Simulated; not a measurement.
# Quasi-harmonic thermodynamics of NaF (Villiaumite, Fm-3m)

Wanted: α(T), C_P(T) and B(T) of NaF (Villiaumite) in the quasi-harmonic approximation.

Measurements to reproduce:
- volume expansion coefficient 95.1 1e-6/K and heat capacity C_P per formula unit 46.9 J/mol/K near room temperature (given in “High-Throughput Prediction of Finite-Temperature Properties using the Quasi-Harmonic Approximation”, 2016, arXiv:1603.06924)
- volume expansion coefficient 102.6 1e-6/K near room temperature (given in “Descriptors for thermal expansion in solids”, 2017, arXiv:1701.03966)

Calculated with an electronic-structure code; DFT PBEsol, scalar-relativistic, plane waves, PAW, in the first sound run; inputs show where later runs differ.

### 1. The starting structure

The structure is cubic, space group Fm-3m (No. 225). Conventional cell: a = 4.640 Å, b = 4.640 Å, c = 4.640 Å, α = 90.00°, β = 90.00°, γ = 90.00°. Nearest to Na lie 6 F at 2.32 Å. Nearest to F lie 6 Na at 2.32 Å. Farther neighbours and most contacts between anions are not listed.

### 2. Probe on a coarse mesh

A cheap single point shows whether the cell is a metal or an insulator and how far it is from rest; that sets the k-mesh and the occupations of what follows.

File input.yaml:

```yaml
crystal:
  lattice:
    - [0.0, 2.32, 2.32]
    - [2.32, 0.0, 2.32]
    - [2.32, 2.32, 0.0]
  atoms:
    - { symbol: Na, position: [0.0, 0.0, 0.0] }
    - { symbol: F, position: [0.5, 0.5, 0.5] }
kpoints:
  mp_grid: { grid: [6, 6, 6] }
hamiltonian:
  xc: pbesol
scf:
  occupations: { method: gaussian, width: 0.1 }
output:
  forces: true
  stress: true
  eigenvalues: true
```

On the command line:

```
> dft run input.yaml --threads 4 --pin off --max-ram 16384MiB --backend cpu --events-out ev --progress --plain --runs-dir out
```

Numbers of over 12 decimals in the logs are rounded to 6 here.

The log of the run:

```text
Engine: dft, x86_64-unknown-linux-gnu
Pseudopotentials: kind: paw
Pseudopotential: Na, paw, valence charge 9, recommended cutoff 420 eV (normal), Na.paw
Pseudopotential: F, paw, valence charge 7, recommended cutoff 420 eV (normal), F.paw
Functional definition: PBEsol
  exchange = pbesol_x
  correlation = pbesol_c
Crystal: 2 atoms, lattice volume = 24.974 Å³
Basis set: ecut = 420 eV, 531 PW (Γ), exchange–correlation on 48×48×48 points (8 copies of the dense FFT grid, shifted against one another)
Bands: 12, of which v1, the nominal top of the filled ones, is band 8 counted from 1 (7 counted from 0)
Symmetry: 48 space group operations
Space group: Fm-3m (ITA 225), of the structure as read, at distance tolerance 2.9e-5 Å
k-points: 16 of 216
Non-local potential: Na, projectors of the file, l = 0: 3, l = 1: 2, l = 2: 1
Non-local potential: F, projectors of the file, l = 0: 2, l = 1: 2, l = 2: 1
PAW form: soft (Blöchl's): semilocal exchange-correlation on the pseudo side does not see the compensation charge
PAW frozen core: Na, regenerated for the run's functional, and the local potential with it (the file was generated under x = pbe(κ = 0.804, μ = 0.219515), c = pbe(β = 0.066725))
PAW frozen core: F, regenerated for the run's functional, and the local potential with it (the file was generated under x = pbe(κ = 0.804, μ = 0.219515), c = pbe(β = 0.066725))
PAW one-centre angular grid: Na, 110 points (default); XC on 64 Gauss nodes
PAW one-centre angular grid: F, 110 points (default); XC on 64 Gauss nodes
Initial density: superposition of atomic densities (neutral atoms: chi_scale 0, normalization atom), corrected by the library's trained network
Initial wavefunctions: pseudopotential atomic-orbital guess
Functional: x = pbesol(κ = 0.804, μ = 0.123457), c = pbesol(β = 0.046)
SCF iter   1: F=—  HF=-2278.929441 eV  |F-HF|=—  |Δ(HF+E_count)|=         —  Δρ=1.16e-2  dr2=2.03e-2  ethr=1.77e-3  ⟨swp⟩=5.0  Hψ=1041  notcnv=0
preconditioner: auto → none  [insulator: Δε(μ)=6.003 eV  Ē_g=26.064 eV  σ=0.100 eV  W_gap=1.00  n_scr=8 (ndim 8)  ℏωp=27.8 eV  f_vac=0.108  D(μ)=0.00/eV (n_scr^D=0)  ε∞_Penn≈2.1]
SCF iter   2: F=—  HF=-2278.923249 eV  |F-HF|=—  |Δ(HF+E_count)|=   6.19e-3  Δρ=5.09e-3  dr2=3.60e-3  ethr=1.27e-4  ⟨swp⟩=2.0  Hψ=430  notcnv=0
SCF iter   3: F=—  HF=-2278.922148 eV  |F-HF|=—  |Δ(HF+E_count)|=   1.10e-3  Δρ=4.67e-4  dr2=3.42e-5  ethr=2.25e-5  ⟨swp⟩=2.0  Hψ=240  notcnv=0
SCF iter   4: F=—  HF=-2278.922166 eV  |F-HF|=—  |Δ(HF+E_count)|=   1.86e-5  Δρ=1.05e-4  dr2=6.29e-7  ethr=2.14e-7  ⟨swp⟩=2.0  Hψ=320  notcnv=0
SCF iter   5: F=—  HF=-2278.922170 eV  |F-HF|=—  |Δ(HF+E_count)|=   3.03e-6  Δρ=4.76e-5  dr2=3.80e-7  ethr=3.93e-9  ⟨swp⟩=2.0  Hψ=303  notcnv=0
SCF iter   6: F=-2278.922169 eV  HF=-2278.922169 eV  |F-HF|=3.86e-9  |Δ(HF+E_count)|=   8.53e-8  Δρ=6.31e-6  dr2=6.44e-9  ethr=6.25e-10  ⟨swp⟩=3.0  Hψ=664  notcnv=0
SCF 1 converged in 6 iterations: F = -2278.922169 eV  dr2 = 6.44e-9
  greatest PAW one-centre occupation: 0.999 electrons in one spin orbital (limit 2), on the Na atom at site 0 (counted from 0), in its partial waves of l = 0
SCF converged after 6 iterations
Free energy (F): -2278.922169 eV
Harris-Foulkes:  -2278.922169 eV  (|F-HF|=3.86e-9)
Internal energy: -2278.922169 eV  (E = F + TS)
E sigma→0 (E₀):  -2278.922169 eV
Fermi energy:    3.980171 eV
--- Per-component energies (eV) ---
  E_band       = -233.585057
  E_kinetic    = 328.395921
  E_local      = -1693.662173  (includes V_loc(G=0)·N_el)
  E_nonlocal   = 189.809951
  E_hartree    = 599.426499
  E_xc         = -118.070136
  E_vxc        = -152.421677  (∫ρ·V_xc dr)
  E_paw        = -447.010448  (= ΣΔE_a)
  E_vpaw       = -104.564953  (= ΣTr[D̂ρ^β])
  E_aug_tail   = 0.001981  (compensation charges beyond the density's cutoff)
  E_ewald      = -1137.910901
  E_core_change = 0.097136  (= ΣΔE_core)
  E_smearing   = -0.000000  (= −TS)
  E_closure    = -0.000000  (closes the sum)
  Σ components = -2278.922169   (vs F -2278.922169, Δ=0.00e0)
--- Forces (eV/Å), atoms counted from 1 ---
  atom   1  Na    -0.00000000    -0.00000000     0.00000000
  atom   2  F      0.00000000    -0.00000000     0.00000000
  max |Σ_I F_I| component: 4.15e-29 eV/Å
--- Stress (GPa, compression-positive) ---
       -0.338210       0.000000       0.000000
        0.000000      -0.338210       0.000000
       -0.000000      -0.000000      -0.338210
  P = ⅓ Tr σ = -0.3382 GPa (-3.382 kbar)
--- Band table (eV; the first three rows and the last of 16) ---
  k-point 0: bands = [... 4 lower, -17.8846, 0.8984, 0.8984, 0.8984, 7.0601, 19.7041, 19.7041, 19.7041]
  k-point 1: bands = [... 4 lower, -17.5750, 0.4075, 0.8338, 0.8338, 7.9882, 17.1931, 20.1061, 20.1061]
  k-point 2: bands = [... 4 lower, -17.2533, -0.3726, 0.7066, 0.7066, 9.9622, 14.6948, 20.7377, 20.7377]
  k-point 15: bands = [... 4 lower, -17.4995, -0.1956, 0.2434, 0.3652, 13.8819, 13.9465, 15.3895, 18.4807]
```

The job ended after 1.2 s (4 threads of AMD EPYC 9R14 (Zen 4), shared host; peak memory 0.32 GiB).

A gap read on the k-mesh alone can miss the band edges.

Numbers from this step:

* pressure: -0.3382 GPa
* gap on the k-mesh: 6.162 eV
* volume per atom: 12.49 Å³

The start is under -0.34 GPa at this level and looks like an insulator or semiconductor on this mesh.

### 3. Finding the static equilibrium

Phonons are second derivatives about a minimum, so cell and atoms are relaxed first, inside the symmetry of the start.

input.yaml, the sections that differ from step 2:

```yaml
kpoints:
  mp_grid: { grid: [8, 8, 8] }
scf:
  occupations: { method: gaussian, width: 0.02 }
output:
  forces: true
  stress: true
  eigenvalues: true
  write_density: true
  write_potential: true
  elf: true
  volumetric_format: npy
relax:
  adjacent_minimum: "off"
  f_tol: 0.005
  max_steps: 80
  cell: { stress_tol: 0.05 }
# crystal, hamiltonian: as in step 2
```

The log of the run:

```text
[...]
Crystal: 2 atoms, lattice volume = 24.974 Å³
Basis set: ecut = 420 eV, 531 PW (Γ), exchange–correlation on 48×48×48 points (8 copies of the dense FFT grid, shifted against one another)
Bands: 12, of which v1, the nominal top of the filled ones, is band 8 counted from 1 (7 counted from 0)
Symmetry: 48 space group operations
[...]
k-points: 29 of 512
[...]
SCF iter   1: F=—  HF=-2278.929262 eV  |F-HF|=—  |Δ(HF+E_count)|=         —  Δρ=1.15e-2  dr2=2.02e-2  ethr=1.77e-3  ⟨swp⟩=5.9  Hψ=1940  notcnv=0
[...]
SCF iter   6: F=-2278.921976 eV  HF=-2278.921976 eV  |F-HF|=5.31e-9  |Δ(HF+E_count)|=   8.38e-8  Δρ=6.99e-6  dr2=8.23e-9  ethr=6.25e-10  ⟨swp⟩=5.0  Hψ=1869  notcnv=0
SCF 1 converged in 6 iterations: F = -2278.921976 eV  dr2 = 8.23e-9
[...]
relax step   1: F+E_penalty+E_count = -2278.92197618 eV  Δ(F+E_penalty+E_count) = +0.000e0 eV  max|allowed force component| = 2.249e-29 eV/Å  Δτ_max = 0.0000 Å  P = -0.340 GPa  Ω = 24.974 Å³  (6 SCF iters, dr2 threshold 1.00e-7 eV, accepted)
Crystal: 2 atoms, lattice volume = 24.913 Å³
[...]
iter 1 solved again at ethr=7.63e-8 eV; its pass at ethr=3.10e-3 eV (dr2=1.22e-5 eV) is discarded
[...]
SCF iter   4: F=-2278.922280 eV  HF=-2278.922280 eV  |F-HF|=4.67e-9  |Δ(HF+E_count)|=   7.83e-8  Δρ=1.61e-5  dr2=3.38e-8  ethr=1.25e-9  ⟨swp⟩=7.9  Hψ=2218  notcnv=0
SCF 2 converged in 4 iterations: F = -2278.922280 eV  dr2 = 3.38e-8
relax step   2: F+E_penalty+E_count = -2278.92227978 eV  Δ(F+E_penalty+E_count) = -3.036e-4 eV  max|allowed force component| = 9.581e-30 eV/Å  Δτ_max = 0.0000 Å  P = -0.208 GPa  Ω = 24.913 Å³  energy of the carried Pulay correction = +1.983e-4 eV  (4 SCF iters, dr2 threshold 2.00e-7 eV, accepted)
Crystal: 2 atoms, lattice volume = 24.816 Å³
[...]
SCF iter   4: F=-2278.922653 eV  HF=-2278.922653 eV  |F-HF|=1.27e-8  |Δ(HF+E_count)|=   1.59e-7  Δρ=2.77e-5  dr2=1.05e-7  ethr=6.77e-10  ⟨swp⟩=5.9  Hψ=1820  notcnv=0
SCF 3 converged in 4 iterations: F = -2278.922653 eV  dr2 = 1.05e-7
relax step   3: F+E_penalty+E_count = -2278.92265322 eV  Δ(F+E_penalty+E_count) = -3.734e-4 eV  max|allowed force component| = 8.033e-29 eV/Å  Δτ_max = 0.0000 Å  P = +0.002 GPa  Ω = 24.816 Å³  energy of the carried Pulay correction = +5.099e-4 eV  (4 SCF iters, dr2 threshold 1.08e-7 eV, accepted)
[...]
SCF iter   1: F=—  HF=-2278.922372 eV  |F-HF|=—  |Δ(HF+E_count)|=         —  Δρ=2.75e-5  dr2=8.75e-8  ethr=4.06e-7  ⟨swp⟩=2.7  Hψ=2813  notcnv=0
eigensolver tolerance schedule: the retry pair's looser diagonalisation over-reported the residual by 741.69 of it (diagonalisation noise at 0.11 of the residual, at the tolerance the schedule requests for it); recorded, not acted on — ethr = c·dr2/N_el stays at c = 1.0e-1
[...]
SCF iter   2: F=—  HF=-2278.922375 eV  |F-HF|=—  |Δ(HF+E_count)|=   3.34e-6  Δρ=1.47e-5  dr2=2.52e-8  ethr=5.47e-10  ⟨swp⟩=2.0  Hψ=580  notcnv=0
[...]
SCF iter   6: F=-2278.922375 eV  HF=-2278.922375 eV  |F-HF|=1.36e-11  |Δ(HF+E_count)|=  2.14e-11  Δρ=3.80e-7  dr2=1.85e-11  ethr=1.00e-12  ⟨swp⟩=3.8  Hψ=1476  notcnv=0
SCF 4 converged in 6 iterations: F = -2278.922375 eV  dr2 = 1.85e-11
relax step   4: F+E_penalty+E_count = -2278.92237499 eV  Δ(F+E_penalty+E_count) = +2.782e-4 eV  max|allowed force component| = 6.482e-29 eV/Å  Δτ_max = 0.0000 Å  P = -0.036 GPa  Ω = 24.816 Å³  stress off target by 3.60e-2 GPa  SCF on the basis re-selected at this cell (its energy is not comparable with the rows above)  (6 SCF iters)
basis re-selected at this cell: Δ(F+E_penalty+E_count) = +2.782e-4 eV, ΔP = -0.038 GPa vs the last step (what re-selecting the basis moved, of the pressure what is left beyond the Pulay correction that the steps carried, after the strain that the cell walked since its last selection, with what the two solves' SCF thresholds leave and, on support functions, any second-order correction that the steps lacked; it is no m [...]
SCF converged after 6 iterations
Free energy (F): -2278.922375 eV
[...]
Internal energy: -2278.922375 eV  (E = F + TS)
E sigma→0 (E₀):  -2278.922375 eV
Fermi energy:    4.042256 eV
[...]
--- Stress (GPa, compression-positive) ---
       -0.036043      -0.000000      -0.000000
       -0.000000      -0.036043      -0.000000
       -0.000000      -0.000000      -0.036043
  P = ⅓ Tr σ = -0.0360 GPa (-0.360 kbar)
--- Band table (eV; the first three rows and the last of 29) ---
  k-point 0: bands = [... 4 lower, -17.8193, 0.9449, 0.9449, 0.9449, 7.1396, 19.7947, 19.7947, 19.7947]
  k-point 1: bands = [... 4 lower, -17.6106, 0.6434, 0.9065, 0.9065, 7.6894, 18.0231, 20.0355, 20.0355]
  k-point 2: bands = [... 4 lower, -17.3360, 0.0320, 0.8148, 0.8148, 9.0091, 15.9338, 20.5707, 20.5707]
  k-point 28: bands = [... 4 lower, -17.3737, 0.0550, 0.0550, 0.3650, 14.0004, 14.0004, 16.1243, 17.7526]
--- Relaxed structure (3 steps of the walk, 3 accepted, 1 SCFs on fresh bases) ---
  F+E_penalty+E_count = -2278.92237499 eV   max|allowed force component| = 6.482e-29 eV/Å   (the final SCF, on the basis selected at the relaxed cell)
  cell:  # Å, volume = 24.8165 Å³
    - [0, 2.315101, 2.315101]
    - [2.315101, 0, 2.315101]
    - [2.315101, 2.315101, 0]
  atoms:
    - { symbol: Na, position: [0, 0, 0] }
    - { symbol: F, position: [0.500000, 0.500000, 0.500000] }
```

It took 1.8 s on 4 threads; peak memory 0.35 GiB; 3.2 s of CPU time.

The steps of the relaxation:

```tsv
step	energy less that of the first step (eV)	largest force component (eV/Å)	pressure (GPa)	volume (Å³)
1	0.0000	0.0000	-0.34	24.97
2	-0.0003	0.0000	-0.21	24.91
3	-0.0007	0.0000	0.00	24.82
4*	-0.0004	0.0000	-0.04	24.82
```

Relaxation steps marked * repeat the geometry before them on a plane-wave basis chosen anew for their cell, so energy and pressure can jump there.

The run keeps the 48 symmetry operations that it works with, so distortions that break them were not tested.

```tsv
conventional cell, symmetrised	before	after	change
a (Å)	4.640	4.630	-0.2 %
b (Å)	4.640	4.630	-0.2 %
c (Å)	4.640	4.630	-0.2 %
volume (Å³/atom)	12.49	12.41	-0.6 %
```

Final coordinates:

```xyz
2
Lattice="0.0000 2.3151 2.3151 2.3151 0.0000 2.3151 2.3151 2.3151 0.0000" Properties=species:S:1:pos:R:3 pbc="T T T"
Na    0.0000    0.0000    0.0000
F     2.3151    2.3151    2.3151
```

Numbers from this step:

```yaml
pressure: -0.03604 GPa
gap_on_the_k_mesh: 6.195 eV
volume_per_atom: 12.41 Å³
```

Valence density in the ac plane of the conventional cell at fractional y = 0.000, with atoms of Na and F within 0.2 Å of it. It is the smooth field of the valence electrons, not physical close to the nuclei.

Ten even steps from '0' (0 e/Å³) to '9' (18 e/Å³), each cell a mean:
```
73000135200015
10000011000001
00000000000000
00000000000000
00000000000000
21000034100002
62000179400015
52000157300013
10000011000001
00000000000000
00000000000000
00000000000000
41000022100003
94000156200017
```
Columns run along a (4.6 Å), rows up along c (4.6 Å), edges of the conventional cell, whose origin can differ from the input's. Atoms in or near the plane, at fractional coordinates: Na at (0.00, 0.00), Na at (0.50, 0.50), F at (0.50, 0.00), F at (0.00, 0.50).

ELF in the ac plane of the conventional cell at fractional y = 0.000, with atoms of Na and F within 0.2 Å of it. It is the smooth field of the valence electrons, not physical close to the nuclei.

Values, 14 rows by 14 columns, each cell a mean:
```
0.42 0.58 0.31 0.07 0.53 0.79 0.72 0.66 0.79 0.72 0.24 0.10 0.52 0.49
0.55 0.45 0.11 0.05 0.41 0.71 0.79 0.80 0.77 0.60 0.17 0.04 0.30 0.52
0.11 0.06 0.02 0.03 0.18 0.41 0.53 0.55 0.47 0.29 0.06 0.01 0.04 0.10
0.26 0.22 0.13 0.04 0.03 0.05 0.07 0.07 0.06 0.03 0.02 0.06 0.17 0.24
0.74 0.67 0.47 0.13 0.02 0.11 0.31 0.35 0.23 0.05 0.03 0.29 0.60 0.72
0.76 0.79 0.67 0.22 0.06 0.45 0.58 0.54 0.56 0.23 0.06 0.47 0.77 0.79
0.55 0.76 0.74 0.26 0.11 0.55 0.42 0.28 0.54 0.35 0.07 0.55 0.80 0.66
0.66 0.79 0.72 0.24 0.10 0.52 0.49 0.42 0.58 0.31 0.07 0.53 0.79 0.72
0.80 0.77 0.60 0.17 0.04 0.30 0.52 0.55 0.45 0.11 0.05 0.41 0.71 0.79
0.55 0.47 0.29 0.06 0.01 0.04 0.10 0.11 0.06 0.02 0.03 0.18 0.41 0.53
0.07 0.06 0.03 0.02 0.06 0.17 0.24 0.26 0.22 0.13 0.04 0.03 0.05 0.07
0.35 0.23 0.05 0.03 0.29 0.60 0.72 0.74 0.67 0.47 0.13 0.02 0.11 0.31
0.54 0.56 0.23 0.06 0.47 0.77 0.79 0.76 0.79 0.67 0.22 0.06 0.45 0.58
0.28 0.54 0.35 0.07 0.55 0.80 0.66 0.55 0.76 0.74 0.26 0.11 0.55 0.42
```
Columns run along a (4.6 Å), rows up along c (4.6 Å), edges of the conventional cell, whose origin can differ from the input's. Atoms in or near the plane, at fractional coordinates: Na at (0.00, 0.00), Na at (0.50, 0.50), F at (0.50, 0.00), F at (0.00, 0.50).

Electrostatic potential energy in the ac plane of the conventional cell at fractional y = 0.000, with atoms of Na and F within 0.2 Å of it. With pseudopotentials it is smooth inside the atoms' cores, unlike the true potential.

Ten even steps from '_' (-61 eV) to '@' (8 eV), each cell a mean:
```
__--%%@@@@##----==@@@@@@**..
++##@@@@@@@@##**%%@@@@@@%%**
@@@@@@@@@@@@@@@@@@@@@@@@@@@@
@@@@@@@@@@@@@@@@@@@@@@@@@@@@
%%@@@@@@@@@@%%%%%%@@@@@@@@@@
==**@@@@@@##--::++%%@@@@%%==
--==%%@@@@++____::%%@@@@**--
--==@@@@@@**..__--%%@@@@##--
**%%@@@@@@%%**++##@@@@@@@@##
@@@@@@@@@@@@@@@@@@@@@@@@@@@@
@@@@@@@@@@@@@@@@@@@@@@@@@@@@
%%%%@@@@@@@@@@%%@@@@@@@@@@%%
::++%%@@@@%%====**@@@@@@##--
__::%%@@@@**----==%%@@@@++__
```
Columns run along a (4.6 Å; values clipped at the 3rd and 97th percentile), rows up along c (4.6 Å), edges of the conventional cell, whose origin can differ from the input's. Atoms in or near the plane, at fractional coordinates: Na at (0.00, 0.00), Na at (0.50, 0.50), F at (0.50, 0.00), F at (0.00, 0.50).

### 4. Tight relaxation

The relaxation is repeated with tighter thresholds on force and stress, since phonons are sensitive to what is left; a change of mesh or smearing in the input moves the cell too.

File input.yaml:

```yaml
crystal:
  lattice:
    - [0.0, 2.315100898, 2.315100898]
    - [2.315100898, 0.0, 2.315100898]
    - [2.315100898, 2.315100898, 0.0]
  atoms:
    - { symbol: Na, position: [0.0, 0.0, 0.0] }
    - { symbol: F, position: [0.5, 0.5, 0.5] }
kpoints:
  mp_grid: { grid: [8, 8, 8] }
hamiltonian:
  xc: pbesol
scf:
  occupations: { method: fixed }
output:
  forces: true
  stress: true
  eigenvalues: true
relax:
  adjacent_minimum: "off"
  f_tol: 0.001
  max_steps: 60
  cell: { stress_tol: 0.01 }
```

The log of the run:

```text
[...]
Crystal: 2 atoms, lattice volume = 24.816 Å³
Basis set: ecut = 420 eV, 531 PW (Γ), exchange–correlation on 48×48×48 points (8 copies of the dense FFT grid, shifted against one another)
Bands: 12, of which v1, the nominal top of the filled ones, is band 8 counted from 1 (7 counted from 0)
Symmetry: 48 space group operations
[...]
k-points: 29 of 512
[...]
k-point 28: bands = [... 4 lower, -17.3675, 0.0591, 0.0591, 0.3693, 14.0096, 14.0096, 16.1365, 17.7651]
--- Relaxed structure (3 steps of the walk, 3 accepted, 1 SCFs on fresh bases) ---
[...]
cell:  # Å, volume = 24.8001 Å³
    - [0, 2.314591, 2.314591]
    - [2.314591, 0, 2.314591]
    - [2.314591, 2.314591, 0]
  atoms:
    - { symbol: Na, position: [0, 0, 0] }
    - { symbol: F, position: [0.5, 0.5, 0.5] }
[key lines of the parts left out:]
SCF converged after 8 iterations
Free energy (F): -2278.922428 eV
Fermi energy:    0.949743 eV
P = ⅓ Tr σ = -0.0036 GPa (-0.036 kbar)
```

It took 0.75 s on 4 threads; peak memory 0.34 GiB.

Little changed from the start: no atom moved by 0.005 Å and no cell edge by 0.1 %.

Numbers from this step:

| Quantity | Value |
| --- | --- |
| pressure | -0.003593 GPa |
| gap on the k-mesh | 6.198 eV |
| volume per atom | 12.40 Å³ |

The residual pressure is -0.0036 GPa, small enough for phonons.

[end of part 1 of 3]

[Logs are printed without paths, hosts, clocks, repeated set-up lines and the standing remarks that a program may print on its own settings, such as how far it seeks lower states.]

[Hosts, paths, dates, database ids (printed as entryN), source tags and the programs' standing remarks are cut or masked in the printed files.]

[A step with changed settings may run another functional than the one named; its input shows which.]
